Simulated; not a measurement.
# K2TiF6 (P-3m1): the host for defect calculations

Aim: the runs on the perfect crystal K2TiF6 (P-3m1) that a defect calculation needs first.

Program: an electronic-structure code. Level of theory: plane-wave PAW DFT, PBEsol; relaxation of the defect-free supercell from its symmetric sites, in the first sound run; inputs show where later runs differ. Results are calculated unless marked as measured.

## Step 1: Set-up

The cell holds 54 atoms: 12 K, 6 Ti and 36 F. Cell: a = 9.892 Å, b = 9.892 Å, c = 9.271 Å, α = 90.0°, β = 90.0°, γ = 120.0°.

## Step 2: Defect free supercell relaxed from its symmetric sites

This cell, the one that will hold the defects, is built from the relaxed host. Its coarser k-points can move the atoms a little, so it is relaxed from the symmetric sites, as the reference for the test of stability.

pristine.symmetric/input.yaml

```yaml
crystal:
  lattice:
    - [8.5671013873, 4.9462182921, 0.0]
    - [-8.5671013873, 4.9462182921, 0.0]
    - [0.0, 0.0, 9.2707957532]
  atoms:
    - { symbol: K, position: [0.0, 0.6666666667, 0.3499060647] }
    - { symbol: K, position: [0.3333333333, 0.3333333333, 0.3499060647] }
    - { symbol: K, position: [0.6666666667, 0.0, 0.3499060647] }
    - { symbol: K, position: [0.0, 0.3333333333, 0.1500939353] }
    - { symbol: K, position: [0.3333333333, 0.0, 0.1500939353] }
    - { symbol: K, position: [0.6666666667, 0.6666666667, 0.1500939353] }
    - { symbol: Ti, position: [0.0, 0.0, 0.0] }
    - { symbol: Ti, position: [0.3333333333, 0.6666666667, 0.0] }
    - { symbol: Ti, position: [0.6666666667, 0.3333333333, 0.0] }
    - { symbol: F, position: [0.157071232, 0.0, 0.3872770639] }
    - { symbol: F, position: [0.4904045653, 0.6666666667, 0.3872770639] }
    - { symbol: F, position: [0.8237378986, 0.3333333333, 0.3872770639] }
    - { symbol: F, position: [0.0, 0.157071232, 0.3872770639] }
    - { symbol: F, position: [0.3333333333, 0.8237378986, 0.3872770639] }
    - { symbol: F, position: [0.6666666667, 0.4904045653, 0.3872770639] }
    - { symbol: F, position: [0.1762621014, 0.5095954347, 0.3872770639] }
    - { symbol: F, position: [0.5095954347, 0.1762621014, 0.3872770639] }
    - { symbol: F, position: [0.842928768, 0.842928768, 0.3872770639] }
    - { symbol: F, position: [0.157071232, 0.157071232, 0.1127229361] }
    - { symbol: F, position: [0.4904045653, 0.8237378986, 0.1127229361] }
    - { symbol: F, position: [0.8237378986, 0.4904045653, 0.1127229361] }
    - { symbol: F, position: [0.1762621014, 0.6666666667, 0.1127229361] }
    - { symbol: F, position: [0.5095954347, 0.3333333333, 0.1127229361] }
    - { symbol: F, position: [0.842928768, 0.0, 0.1127229361] }
    - { symbol: F, position: [0.0, 0.842928768, 0.1127229361] }
    - { symbol: F, position: [0.3333333333, 0.5095954347, 0.1127229361] }
    - { symbol: F, position: [0.6666666667, 0.1762621014, 0.1127229361] }
    - { symbol: K, position: [0.0, 0.6666666667, 0.8499060647] }
    - { symbol: K, position: [0.3333333333, 0.3333333333, 0.8499060647] }
    - { symbol: K, position: [0.6666666667, 0.0, 0.8499060647] }
    - { symbol: K, position: [0.0, 0.3333333333, 0.6500939353] }
    - { symbol: K, position: [0.3333333333, 0.0, 0.6500939353] }
    - { symbol: K, position: [0.6666666667, 0.6666666667, 0.6500939353] }
    - { symbol: Ti, position: [0.0, 0.0, 0.5] }
    - { symbol: Ti, position: [0.3333333333, 0.6666666667, 0.5] }
    - { symbol: Ti, position: [0.6666666667, 0.3333333333, 0.5] }
    - { symbol: F, position: [0.157071232, 0.0, 0.8872770639] }
    - { symbol: F, position: [0.4904045653, 0.6666666667, 0.8872770639] }
    - { symbol: F, position: [0.8237378986, 0.3333333333, 0.8872770639] }
    - { symbol: F, position: [0.0, 0.157071232, 0.8872770639] }
    - { symbol: F, position: [0.3333333333, 0.8237378986, 0.8872770639] }
    - { symbol: F, position: [0.6666666667, 0.4904045653, 0.8872770639] }
    - { symbol: F, position: [0.1762621014, 0.5095954347, 0.8872770639] }
    - { symbol: F, position: [0.5095954347, 0.1762621014, 0.8872770639] }
    - { symbol: F, position: [0.842928768, 0.842928768, 0.8872770639] }
    - { symbol: F, position: [0.157071232, 0.157071232, 0.6127229361] }
    - { symbol: F, position: [0.4904045653, 0.8237378986, 0.6127229361] }
    - { symbol: F, position: [0.8237378986, 0.4904045653, 0.6127229361] }
    - { symbol: F, position: [0.1762621014, 0.6666666667, 0.6127229361] }
    - { symbol: F, position: [0.5095954347, 0.3333333333, 0.6127229361] }
    - { symbol: F, position: [0.842928768, 0.0, 0.6127229361] }
    - { symbol: F, position: [0.0, 0.842928768, 0.6127229361] }
    - { symbol: F, position: [0.3333333333, 0.5095954347, 0.6127229361] }
    - { symbol: F, position: [0.6666666667, 0.1762621014, 0.6127229361] }
basis:
  ecutwfc: 420
  xc_grid: 2
hamiltonian:
  xc: pbesol
kpoints:
  mp_grid: { grid: [1, 1, 1], shift: [0.25, 0.25, 0.25] }
scf:
  occupations: { method: fermi_dirac, width: 0.01 }
  max_iter: 80
output:
  forces: true
relax:
  f_tol: 0.01
  max_steps: 60
  escape_saddle: false
checkpoint:
  write: "../pristine.symmetric.run"
  compress: false
  write_wavefunctions: false
  write_every: 100000
```

Launch:

```
$ dft run input.yaml --threads 8 --pin off --max-ram 13189MiB --backend cpu --events-out ev --progress --plain --runs-dir out
```

Numbers of over 12 decimals in the logs are rounded to 6 here.

What it wrote:

```text
[... repeated set-up lines and file paths are left out, and long positions are rounded to six places ...]
Engine: dft, aarch64-unknown-linux-gnu
Pseudopotentials: kind: paw
Pseudopotential: K, paw, valence charge 9, recommended cutoff 420 eV (normal), K.paw
Pseudopotential: Ti, paw, valence charge 12, recommended cutoff 420 eV (normal), Ti.paw
Pseudopotential: F, paw, valence charge 7, recommended cutoff 420 eV (normal), F.paw
Functional definition: PBEsol
  exchange = pbesol_x
  correlation = pbesol_c
Crystal: 54 atoms, lattice volume = 785.695 Å³
Basis set: ecut = 420 eV, 15427 PW (Γ), exchange–correlation on 144×144×128 points (8 copies of the dense FFT grid, shifted against one another)
Bands: 270, of which v1, the nominal top of the filled ones, is band 216 counted from 1 (215 counted from 0)
Symmetry: 24 space group operations
k-points: 1
Non-local potential: K, projectors of the file, l = 0: 3, l = 1: 2, l = 2: 2
Non-local potential: Ti, projectors of the file, l = 0: 3, l = 1: 2, l = 2: 3, l = 3: 1
Non-local potential: F, projectors of the file, l = 0: 2, l = 1: 2, l = 2: 1
PAW form: soft (Blöchl's): semilocal exchange-correlation on the pseudo side does not see the compensation charge
PAW frozen core: K, regenerated for the run's functional, and the local potential with it (the file was generated under x = pbe(κ = 0.804, μ = 0.219515), c = pbe(β = 0.066725))
PAW frozen core: Ti, regenerated for the run's functional, and the local potential with it (the file was generated under x = pbe(κ = 0.804, μ = 0.219515), c = pbe(β = 0.066725))
PAW frozen core: F, regenerated for the run's functional, and the local potential with it (the file was generated under x = pbe(κ = 0.804, μ = 0.219515), c = pbe(β = 0.066725))
PAW one-centre angular grid: K, 110 points (default); XC on 64 Gauss nodes
PAW one-centre angular grid: Ti, 590 points (default); XC on 64 Gauss nodes
PAW one-centre angular grid: F, 110 points (default); XC on 64 Gauss nodes
Initial density: superposition of atomic densities (neutral atoms: chi_scale 0, normalization atom), corrected by the library's trained network
Initial wavefunctions: pseudopotential atomic-orbital guess
Functional: x = pbesol(κ = 0.804, μ = 0.123457), c = pbesol(β = 0.046)
SCF iter   1: F=—  HF=-61928.061380 eV  |F-HF|=—  |Δ(HF+E_count)|=         —  Δρ=1.34e-2  dr2=9.74e-1  ethr=1.77e-3  ⟨swp⟩=6.0  Hψ=1126  notcnv=0  defer=14
preconditioner: auto → Resta (q_TF=auto, 2.469 Å⁻¹)  ε∞=3.7  [insulator: Δε(μ)=4.856 eV  Ē_g=15.775 eV  σ=0.010 eV  W_gap=1.00  n_scr=198 (ndim 8)  ℏωp=26.0 eV  f_vac=0.077  D(μ)=0.00/eV (n_scr^D=0)  ε∞_Penn≈3.7]
SCF iter   2: F=—  HF=-61927.854012 eV  |F-HF|=—  |Δ(HF+E_count)|=   2.07e-1  Δρ=5.10e-3  dr2=1.78e-1  ethr=2.25e-4  ⟨swp⟩=2.0  Hψ=494  notcnv=0  defer=36
SCF iter   3: F=—  HF=-61927.817848 eV  |F-HF|=—  |Δ(HF+E_count)|=   3.62e-2  Δρ=1.24e-3  dr2=9.63e-3  ethr=4.13e-5  ⟨swp⟩=3.0  Hψ=378  notcnv=0  defer=36
SCF iter   4: F=—  HF=-61927.817119 eV  |F-HF|=—  |Δ(HF+E_count)|=   7.29e-4  Δρ=4.23e-4  dr2=9.67e-4  ethr=2.23e-6  ⟨swp⟩=2.0  Hψ=462  notcnv=0  defer=36
SCF iter   5: F=—  HF=-61927.817174 eV  |F-HF|=—  |Δ(HF+E_count)|=   5.49e-5  Δρ=6.30e-5  dr2=2.72e-5  ethr=2.24e-7  ⟨swp⟩=2.0  Hψ=385  notcnv=0  defer=36
SCF iter   6: F=—  HF=-61927.817195 eV  |F-HF|=—  |Δ(HF+E_count)|=   2.17e-5  Δρ=2.51e-5  dr2=3.22e-6  ethr=5.79e-10  ⟨swp⟩=4.0  Hψ=808  notcnv=0
SCF iter   7: F=-61927.817196 eV  HF=-61927.817196 eV  |F-HF|=1.02e-7  |Δ(HF+E_count)|=   7.63e-8  Δρ=4.54e-6  dr2=1.26e-7  ethr=5.79e-10  ⟨swp⟩=3.0  Hψ=706  notcnv=0
SCF 1 converged in 7 iterations: F = -61927.817196 eV  dr2 = 1.26e-7
  greatest PAW one-centre occupation: 0.999 electrons in one spin orbital (limit 2), on the Ti atom at site 35 (counted from 0), in its partial waves of l = 0
relax step   1: F+E_penalty+E_count = -61927.81719567 eV  Δ(F+E_penalty+E_count) = +0.000e0 eV  max|allowed force component| = 4.848e-3 eV/Å  Δτ_max = 0.0000 Å  (7 SCF iters, dr2 threshold 2.50e-6 eV, accepted)
Initial density: handed on by an earlier stage of this run
Initial wavefunctions: those handed on with the density
iter 1 solved again at ethr=3.12e-11 eV; its pass at ethr=3.10e-3 eV (dr2=1.35e-7 eV) is discarded
SCF iter   1: F=—  HF=-61927.817402 eV  |F-HF|=—  |Δ(HF+E_count)|=         —  Δρ=4.84e-6  dr2=1.33e-7  ethr=3.12e-11  ⟨swp⟩=1.0  Hψ=634  notcnv=0  defer=36
SCF iter   2: F=—  HF=-61927.817196 eV  |F-HF|=—  |Δ(HF+E_count)|=   2.06e-4  Δρ=2.29e-6  dr2=3.79e-8  ethr=2.31e-11  ⟨swp⟩=2.0  Hψ=913  notcnv=0
SCF iter   3: F=-61927.817196 eV  HF=-61927.817196 eV  |F-HF|=2.14e-8  |Δ(HF+E_count)|=   5.59e-8  Δρ=1.29e-6  dr2=1.59e-8  ethr=8.77e-12  ⟨swp⟩=2.0  Hψ=646  notcnv=0
SCF 2 converged in 3 iterations: F = -61927.817196 eV  dr2 = 1.59e-8
relax step   2: F+E_penalty+E_count = -61927.81719571 eV  Δ(F+E_penalty+E_count) = -4.804e-8 eV  max|allowed force component| = 4.829e-3 eV/Å  Δτ_max = 0.0000 Å  (3 SCF iters, accepted)
SCF converged after 3 iterations
Free energy (F): -61927.817196 eV
Harris-Foulkes:  -61927.817196 eV  (|F-HF|=2.14e-8)
Internal energy: -61927.817196 eV  (E = F + TS)
E sigma→0 (E₀):  -61927.817196 eV
Fermi energy:    4.119903 eV
--- Per-component energies (eV) ---
  E_band       = -4024.608274
  E_kinetic    = 12095.116582
  E_local      = -36491.932207  (includes V_loc(G=0)·N_el)
  E_nonlocal   = 2829.603460
  E_hartree    = 13802.434109
  E_xc         = -5022.420381
  E_vxc        = -6356.014493  (∫ρ·V_xc dr)
  E_paw        = -22223.033888  (= ΣΔE_a)
  E_vpaw       = -3706.329463  (= ΣTr[D̂ρ^β])
  E_aug_tail   = 0.072573  (compensation charges beyond the density's cutoff)
  E_ewald      = -26921.316306
  E_core_change = 3.658863  (= ΣΔE_core)
  E_smearing   = -0.000000  (= −TS)
  E_closure    = 0.000000  (closes the sum)
  Σ components = -61927.817196   (vs F -61927.817196, Δ=0.00e0)
--- Forces (eV/Å), atoms counted from 1 ---
  atom   1  K      0.00000000     0.00008553     0.00019026
  atom   2  K      0.00000000     0.00008553     0.00019026
  atom   3  K     -0.00000000     0.00008553     0.00019026
  atom   4  K      0.00000000    -0.00008553    -0.00019026
  atom   5  K      0.00000000    -0.00008553    -0.00019026
  atom   6  K      0.00000000    -0.00008553    -0.00019026
  atom   7  Ti     0.00000000    -0.00000000     0.00000000
  atom   8  Ti     0.00000000    -0.00000000     0.00000000
  atom   9  Ti    -0.00000000    -0.00000000    -0.00000000
  atom  10  F      0.00181496     0.00090777     0.00407278
  atom  11  F      0.00181496     0.00090777     0.00407278
  atom  12  F      0.00181496     0.00090777     0.00407278
  atom  13  F     -0.00181496     0.00090777     0.00407278
  atom  14  F     -0.00181496     0.00090777     0.00407278
  atom  15  F     -0.00181496     0.00090777     0.00407278
  atom  16  F     -0.00000000    -0.00124454     0.00482888
  atom  17  F     -0.00000000    -0.00124454     0.00482888
  atom  18  F      0.00000000    -0.00124454     0.00482888
  atom  19  F      0.00000000     0.00124454    -0.00482888
  atom  20  F      0.00000000     0.00124454    -0.00482888
  atom  21  F      0.00000000     0.00124454    -0.00482888
  atom  22  F     -0.00181496    -0.00090777    -0.00407278
  atom  23  F     -0.00181496    -0.00090777    -0.00407278
  atom  24  F     -0.00181496    -0.00090777    -0.00407278
  atom  25  F      0.00181496    -0.00090777    -0.00407278
  atom  26  F      0.00181496    -0.00090777    -0.00407278
  atom  27  F      0.00181496    -0.00090777    -0.00407278
  atom  28  K     -0.00000000     0.00008553     0.00019026
  atom  29  K     -0.00000000     0.00008553     0.00019026
  atom  30  K      0.00000000     0.00008553     0.00019026
  atom  31  K      0.00000000    -0.00008553    -0.00019026
  atom  32  K     -0.00000000    -0.00008553    -0.00019026
  atom  33  K      0.00000000    -0.00008553    -0.00019026
  atom  34  Ti     0.00000000     0.00000000     0.00000000
  atom  35  Ti     0.00000000     0.00000000    -0.00000000
  atom  36  Ti    -0.00000000    -0.00000000    -0.00000000
  atom  37  F      0.00181496     0.00090777     0.00407278
  atom  38  F      0.00181496     0.00090777     0.00407278
  atom  39  F      0.00181496     0.00090777     0.00407278
  atom  40  F     -0.00181496     0.00090777     0.00407278
  atom  41  F     -0.00181496     0.00090777     0.00407278
  atom  42  F     -0.00181496     0.00090777     0.00407278
  atom  43  F      0.00000000    -0.00124454     0.00482888
  atom  44  F     -0.00000000    -0.00124454     0.00482888
  atom  45  F      0.00000000    -0.00124454     0.00482888
  atom  46  F      0.00000000     0.00124454    -0.00482888
  atom  47  F     -0.00000000     0.00124454    -0.00482888
  atom  48  F     -0.00000000     0.00124454    -0.00482888
  atom  49  F     -0.00181496    -0.00090777    -0.00407278
  atom  50  F     -0.00181496    -0.00090777    -0.00407278
  atom  51  F     -0.00181496    -0.00090777    -0.00407278
  atom  52  F      0.00181496    -0.00090777    -0.00407278
  atom  53  F      0.00181496    -0.00090777    -0.00407278
  atom  54  F      0.00181496    -0.00090777    -0.00407278
  max |Σ_I F_I| component: 1.30e-17 eV/Å
--- Relaxed structure (2 steps of the walk, 2 accepted, 0 SCFs on fresh bases) ---
  F+E_penalty+E_count = -61927.81719571 eV   max|allowed force component| = 4.829e-3 eV/Å
  atoms:
    - { symbol: K, position: [-5.551115123125783e-17, 0.666667, 0.3499060647] }
    - { symbol: K, position: [0.333333, 0.333333, 0.3499060647] }
    - { symbol: K, position: [0.666667, -5.551115123125783e-17, 0.3499060647] }
    - { symbol: K, position: [-2.7755575615628914e-17, 0.333333, 0.1500939353] }
    - { symbol: K, position: [0.333333, -2.7755575615628914e-17, 0.1500939353] }
    - { symbol: K, position: [0.666667, 0.666667, 0.1500939353] }
    - { symbol: Ti, position: [0.0, 0.0, 0.0] }
    - { symbol: Ti, position: [0.333333, 0.666667, 0.0] }
    - { symbol: Ti, position: [0.666667, 0.333333, 0.0] }
    - { symbol: F, position: [0.157071, -1.3877787807814457e-17, 0.3872770639] }
    - { symbol: F, position: [0.4904045653, 0.666667, 0.3872770639] }
    - { symbol: F, position: [0.823738, 0.333333, 0.3872770639] }
    - { symbol: F, position: [-1.3877787807814457e-17, 0.157071, 0.3872770639] }
    - { symbol: F, position: [0.333333, 0.823738, 0.3872770639] }
    - { symbol: F, position: [0.666667, 0.4904045653, 0.3872770639] }
    - { symbol: F, position: [0.176262, 0.5095954347, 0.3872770639] }
    - { symbol: F, position: [0.5095954347, 0.176262, 0.3872770639] }
    - { symbol: F, position: [0.842929, 0.842929, 0.3872770639] }
    - { symbol: F, position: [0.157071, 0.157071, 0.1127229361] }
    - { symbol: F, position: [0.490405, 0.823738, 0.1127229361] }
    - { symbol: F, position: [0.823738, 0.490405, 0.1127229361] }
    - { symbol: F, position: [0.176262, 0.666667, 0.1127229361] }
    - { symbol: F, position: [0.5095954347, 0.333333, 0.1127229361] }
    - { symbol: F, position: [0.842929, 0.0, 0.1127229361] }
    - { symbol: F, position: [0.0, 0.842929, 0.1127229361] }
    - { symbol: F, position: [0.333333, 0.5095954347, 0.1127229361] }
    - { symbol: F, position: [0.666667, 0.176262, 0.1127229361] }
    - { symbol: K, position: [-5.551115123125783e-17, 0.666667, 0.8499060647] }
    - { symbol: K, position: [0.333333, 0.333333, 0.8499060647] }
    - { symbol: K, position: [0.666667, -5.551115123125783e-17, 0.8499060647] }
    - { symbol: K, position: [-2.7755575615628914e-17, 0.333333, 0.6500939353] }
    - { symbol: K, position: [0.333333, -2.7755575615628914e-17, 0.6500939353] }
    - { symbol: K, position: [0.666667, 0.666667, 0.6500939353] }
    - { symbol: Ti, position: [0.0, 0.0, 0.5] }
    - { symbol: Ti, position: [0.333333, 0.666667, 0.5] }
    - { symbol: Ti, position: [0.666667, 0.333333, 0.5] }
    - { symbol: F, position: [0.157071, -1.3877787807814457e-17, 0.887277] }
    - { symbol: F, position: [0.4904045653, 0.666667, 0.887277] }
    - { symbol: F, position: [0.823738, 0.333333, 0.887277] }
    - { symbol: F, position: [-1.3877787807814457e-17, 0.157071, 0.887277] }
    - { symbol: F, position: [0.333333, 0.823738, 0.887277] }
    - { symbol: F, position: [0.666667, 0.4904045653, 0.887277] }
    - { symbol: F, position: [0.176262, 0.5095954347, 0.887277] }
    - { symbol: F, position: [0.5095954347, 0.176262, 0.887277] }
    - { symbol: F, position: [0.842929, 0.842929, 0.887277] }
    - { symbol: F, position: [0.157071, 0.157071, 0.6127229361] }
    - { symbol: F, position: [0.490405, 0.823738, 0.6127229361] }
    - { symbol: F, position: [0.823738, 0.490405, 0.6127229361] }
    - { symbol: F, position: [0.176262, 0.666667, 0.6127229361] }
    - { symbol: F, position: [0.5095954347, 0.333333, 0.6127229361] }
    - { symbol: F, position: [0.842929, 0.0, 0.6127229361] }
    - { symbol: F, position: [0.0, 0.842929, 0.6127229361] }
    - { symbol: F, position: [0.333333, 0.5095954347, 0.6127229361] }
    - { symbol: F, position: [0.666667, 0.176262, 0.6127229361] }
```

The job ended after 7.4 s (8 threads of Arm Neoverse N1, shared host; peak memory 1.4 GiB).

Hardly anything moved in the relaxation; the energy changed by under 0.2 meV an atom.

(Continued in part 2 of 2.)

[Logs are printed without paths, hosts, clocks, repeated set-up lines and the standing remarks that a program may print on its own settings, such as how far it seeks lower states.]

[Hosts, paths, dates, database ids (printed as entryN), source tags and the programs' standing remarks are cut or masked in the printed files.]

[Runs of the host that timed out are not shown.]

[For some hosts the program warned that the k-mesh of the response run may be too coarse for force constants and the static dielectric constant; such warnings are not always shown.]
